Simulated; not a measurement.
# Angle-resolved view of the (110) face of MoSi2 (12-atom slab), part 2 of 2

Wanted: the bands by layer, the work function or ionisation potential, and valence spectra of the (110) face of MoSi2 (12-atom slab).

DFT, PBE, plane-wave PAW, default files, scalar-relativistic.

So far, work function, upper face (eV): step 3 (relaxation) 4.20.

The database entry behind the starting cell is an old determination (1927), so it need not match the best structure at ambient conditions.

## Step 4: Layer-resolved bands, DOS and potential (continued)

Maxima picked by a test of local sharpness, so broad peaks and shoulders can be missing; peaks within 0.45 eV of a curve's cut are left out. Valence peaks, by row:

```csv
photon energy (eV),binding energy (eV),height (% of the maximum within 13 eV),main shell,its share (%)
21.2,1.8,100,Mo 4d,96.72
21.2,0.5,74.56,Mo 4d,98.19
40.8,1.75,100,Mo 4d,93.44
40.8,0.5,80.02,Mo 4d,96.27
60,8.25,23.71,Si 3s,50.7
60,1.8,100,Mo 4d,71.54
60,0.5,71.86,Mo 4d,82.14
1487,8.55,27.41,Si 3s,63.68
1487,1.85,100,Mo 4d,87.61
1487,0.5,69.82,Mo 4d,92.79
5415,8.65,65.67,Si 3s,82.51
5415,1.85,100,Mo 4d,74.04
5415,0.5,65.76,Mo 4d,82.76
```

From the Fermi level. Planar mean, electrostatic potential against z:

```csv
z (Å),"planar mean, electrostatic potential (eV)"
0.0,4.19
0.5,4.19
1.0,4.19
1.5,4.19
2.0,4.19
2.5,4.19
3.0,4.19
3.5,4.19
4.0,4.19
4.5,4.18
5.0,4.16
5.5,4.09
6.0,3.83
6.5,2.88
7.0,-0.485
7.5,-11.8
8.0,-21.4
8.5,-13.4
9.0,-2.26
9.5,-5.45
10.0,-18.9
10.5,-19.4
11.0,-6.07
11.5,-1.77
12.0,-12.0
12.5,-21.7
13.0,-13.5
13.5,-2.17
14.0,-5.56
14.5,-18.7
15.0,-19.1
15.5,-5.73
16.0,1.45
16.5,3.43
17.0,3.98
17.5,4.13
18.0,4.17
18.5,4.18
19.0,4.19
19.5,4.19
20.0,4.19
20.5,4.19
21.0,4.19
21.5,4.19
22.0,4.19
22.5,4.19
```

Shapes are the site's partial DOS without matrix elements, which overweights lines from ligand s bands. Table of intensity by emission energy less the core level's binding energy, zero at the Fermi level; read off at these points; values in % of the unpolarised maximum:

```csv
emission energy less the core level's binding energy (eV),Mo L-beta2,Si K-beta,"Si K-beta, E along x","Si K-beta, E along y","Si K-beta, E along z","Si L2,3"
-14.0,2.06,1.70,1.76,1.75,1.59,4.50
-13.0,2.74,3.09,3.14,3.15,2.98,12.4
-12.0,3.90,6.42,6.48,6.61,6.17,30.6
-11.0,5.88,11.6,11.5,12.2,11.0,52.3
-10.0,9.06,16.8,16.5,18.0,15.9,71.3
-9.0,13.3,22.2,25.1,23.4,17.9,95.8
-8.0,17.0,25.4,33.0,26.8,16.6,90.9
-7.0,20.1,26.2,34.1,28.6,15.9,63.7
-6.0,25.3,38.2,45.9,42.2,26.6,38.0
-5.0,34.8,62.8,66.9,65.2,56.4,27.9
-4.0,50.4,66.3,62.9,63.6,72.4,32.3
-3.0,77.8,75.3,69.9,74.4,81.5,34.3
-2.0,99.6,99.8,93.4,96.7,109,30.1
-1.8,99.9,97.6,91.0,93.7,108,28.7
-1.0,88.5,59.4,55.7,56.5,65.6,15.1
0.0,56.1,26.8,26.3,25.7,26.0,7.31
1.0,24.9,5.91,5.74,5.71,5.94,0.989
```

Window up to 2.6 eV. Shell moments, by row:

```csv
element,shell,occupied states an atom,centre of occupied part (eV),rms width of occupied part (eV),centre up to the window's top (eV),rms width up to the window's top (eV)
Mo,5s,0.4572,-7.476,3.854,-5.995,4.772
Mo,5p*,0.3235,-3.522,2.995,-1.832,3.422
Mo,4d,5.656,-2.768,2.268,-1.695,2.721
Si,3s,1.192,-7.665,2.915,-6.198,4.304
Si,3p,2.588,-4.172,2.776,-3.213,3.311
```

Shapes are the site's partial DOS without matrix elements, which overweights lines from ligand s bands. Emission peaks, by row:

```csv
line,energy (eV),height (%)
Mo L-beta2,-1.85,100
Si K-beta,-2,100
"Si K-beta, E along x",-4.75,67.74
"Si K-beta, E along x",-2,93.57
"Si K-beta, E along y",-4.75,66.04
"Si K-beta, E along y",-2.05,96.89
"Si K-beta, E along z",-1.95,109.7
"Si L2,3",-8.6,100
"Si L2,3",-3.2,34.95
```

Recipe: projected DOS times atomic cross section and asymmetry factor (linear light, 0° from the polarisation), occupied states only, Fermi edge at 300 K, a Lorentzian width of 0.2 eV growing by 0.08 eV per eV of binding energy, and a resolution of 0.2 eV. Each atom is damped by exp[−depth/(λ cos θ)], θ = 60° from the normal, λ from the universal curve. Curves are cut 10 eV under the photon energy, above any shell that the free atom's threshold puts out of reach, or at the lower edge of the window: 11.2 eV at 21.2 eV, 14.7 eV at 40.8 eV, 14.7 eV at 60 eV, 14.7 eV at 1486.7 eV and 14.7 eV at 5414.7 eV. A star in tables and legends marks shells that hold the states left over by the projection (1.6 % of the filled ones), a stand-in for orbitals that the files don't project on. Matrix elements of the solid and inelastic losses aren't modelled, nor non-dipole terms, which matter above 3 keV.

How the area divides among the shells (%):

```csv
shell,21.2 eV,40.8 eV,60 eV,1486.7 eV,5414.7 eV
Mo 5s,0.1,0.2,0.5,1.9,8.1
Mo 4d,94.3,86.4,56.6,67.5,38.1
Si 3s,2.1,7.0,17.1,24.4,50.3
Si 3p,3.3,6.4,25.7,5.8,2.6
```

Cross sections used, in Mb an electron:

```csv
shell,21.2 eV,40.8 eV,60 eV,1486.7 eV,5414.7 eV
Mo 5s,0.022,0.027,0.023,2.2e-4,1.8e-5
Mo 4d,5.0,1.6,0.24,8.4e-4,1.1e-5
Si 3s,0.13,0.19,0.15,5.3e-4,2.1e-5
Si 3p,0.15,0.14,0.13,8.8e-5,1.1e-6
```

Regions along c: top from 13.1 to 18.8 Å, middle from 9.7 to 13.1 Å.

States with weight above 0.08 nearest the zero at (½,0) of the zone, within the window kept, -8.0 to 2.9 eV (levels that the program groups as degenerate share a row):

```csv
E (eV),"weight, total","weight, top","weight, middle"
-1.26,1.00,0.34,0.33
-1.09,1.00,0.39,0.23
-0.56,1.00,0.38,0.24
-0.54,1.00,0.43,0.13
-0.49,1.00,0.22,0.57
-0.24,1.00,0.21,0.59
-0.18,1.00,0.31,0.39
0.26,1.00,0.20,0.61
0.80,1.00,0.32,0.37
1.22,1.00,0.28,0.44
```

States with weight above 0.08 nearest the zero at Γ of the zone, within the window kept, -8.0 to 2.9 eV (levels that the program groups as degenerate share a row):

```csv
E (eV),"weight, total","weight, top","weight, middle"
-1.78,1.00,0.30,0.40
-1.44,1.00,0.23,0.54
-0.85,1.00,0.40,0.20
0.23,1.00,0.36,0.28
0.38,1.00,0.47,0.06
0.42,1.00,0.30,0.40
0.49,1.00,0.46,0.09
0.52,1.00,0.47,0.07
0.70,1.00,0.37,0.26
0.75,1.00,0.48,0.05
```

States with weight above 0.08 nearest the zero at (0,½) of the zone, within the window kept, -8.0 to 2.9 eV (levels that the program groups as degenerate share a row):

```csv
E (eV),"weight, total","weight, top","weight, middle"
-2.89,2.00,0.59,0.84
-2.23,2.00,0.22,1.56
-1.89,2.00,0.61,0.79
-1.69,2.00,0.91,0.17
-1.44,2.00,0.74,0.53
-0.47,2.00,0.54,0.92
0.84,2.00,0.84,0.32
1.92,2.00,0.56,0.89
2.42,2.00,0.58,0.84
2.55,2.00,0.56,0.89
```

States with weight above 0.08 nearest the zero at (½,½) of the zone, within the window kept, -8.0 to 2.9 eV (levels that the program groups as degenerate share a row):

```csv
E (eV),"weight, total","weight, top","weight, middle"
-2.89,2.00,0.59,0.84
-2.23,2.00,0.22,1.56
-1.89,2.00,0.61,0.79
-1.69,2.00,0.91,0.17
-1.44,2.00,0.74,0.53
-0.47,2.00,0.54,0.92
0.84,2.00,0.84,0.32
1.92,2.00,0.56,0.89
2.42,2.00,0.58,0.84
2.55,2.00,0.56,0.89
```

The largest force component on a free atom is 0.031 eV/Å, a little over the usual target of 0.03 eV/Å. At the Fermi level the DOS is 5.22 states/eV a cell, and on the broadened curves Mo 4d holds 60 % of the total there.

## Step 5: What came out

| Quantity | Value |
| --- | --- |
| work function | 4.19 eV |
| states held at the top | 0.38 eV at Γ (47 % on each face); 0.75 eV at Γ (48 % on each face) |
| Mo 4d centre of the filled part above −10 eV, from the plotted curve, layer 1 | -2.46 eV |
| Mo 4d centre of the filled part above −10 eV, from the plotted curve, layer 3 | -3.03 eV |

What this shows: The Fermi level of the (110) face of MoSi2 (12-atom slab) lies 4.19 eV below the vacuum. 2 levels of weight over 0.3 between −3.0 and 2.9 eV at the labelled points keep to the outer layers (over 36 % in the top region, under 6 % in the middle), as surface states do (in so thin a slab a quantum-well level with a node in the middle can look the same); of these the nearest to the zero is at 0.38 eV (Γ), an empty state that only inverse or two-photon photoemission would see. At 21.2 eV the valence spectrum has its highest listed peaks within 10.8 eV at 0.5 eV (Mo 4d) and 1.8 eV (Mo 4d). At 1486.7 eV the valence spectrum has its highest listed peaks within 13 eV at 0.5 eV (Mo 4d), 1.9 eV (Mo 4d) and 8.6 eV (Si 3s). The shell named is the one with most of the intensity, cross sections included, not always the one with most states there. In the main run, from 1486.7 eV towards hard X-rays the Si 3s share grows by 26 points, as its cross section falls more slowly with photon energy than those of the shells it gains on. The slab's own atoms span 6.8 Å, so bulk bands appear as a few quantum-well levels, and states of the two faces can mix.

Wall times in the study that this comes from, which may hold more runs than are used here (PBE, Si2Mo, cutoff 420 eV), all on 8 threads of Arm Neoverse N1, shared host:

| run | atoms | k-mesh | dense mesh | wall time |
| --- | --- | --- | --- | --- |
| SCF and DOS | 3 | 18×18×18 | 24×24×24 | 12 s |
| relaxation of atoms | 12 | 8×8×1 | – | 34 s |
| SCF, states at listed k-points and DOS | 12 | 10×10×1 | – | 27 s |

[Logs are printed without paths, hosts, clocks, repeated set-up lines and the standing remarks that a program may print on its own settings, such as how far it seeks lower states.]

[Hosts, paths, dates, database ids (printed as entryN), source tags and the programs' standing remarks are cut or masked in the printed files.]

[Maps of the electrostatic potential energy from the program leave out the sawtooth potential of an applied field or a dipole correction, so their vacuum need not be flat; work functions include it.]
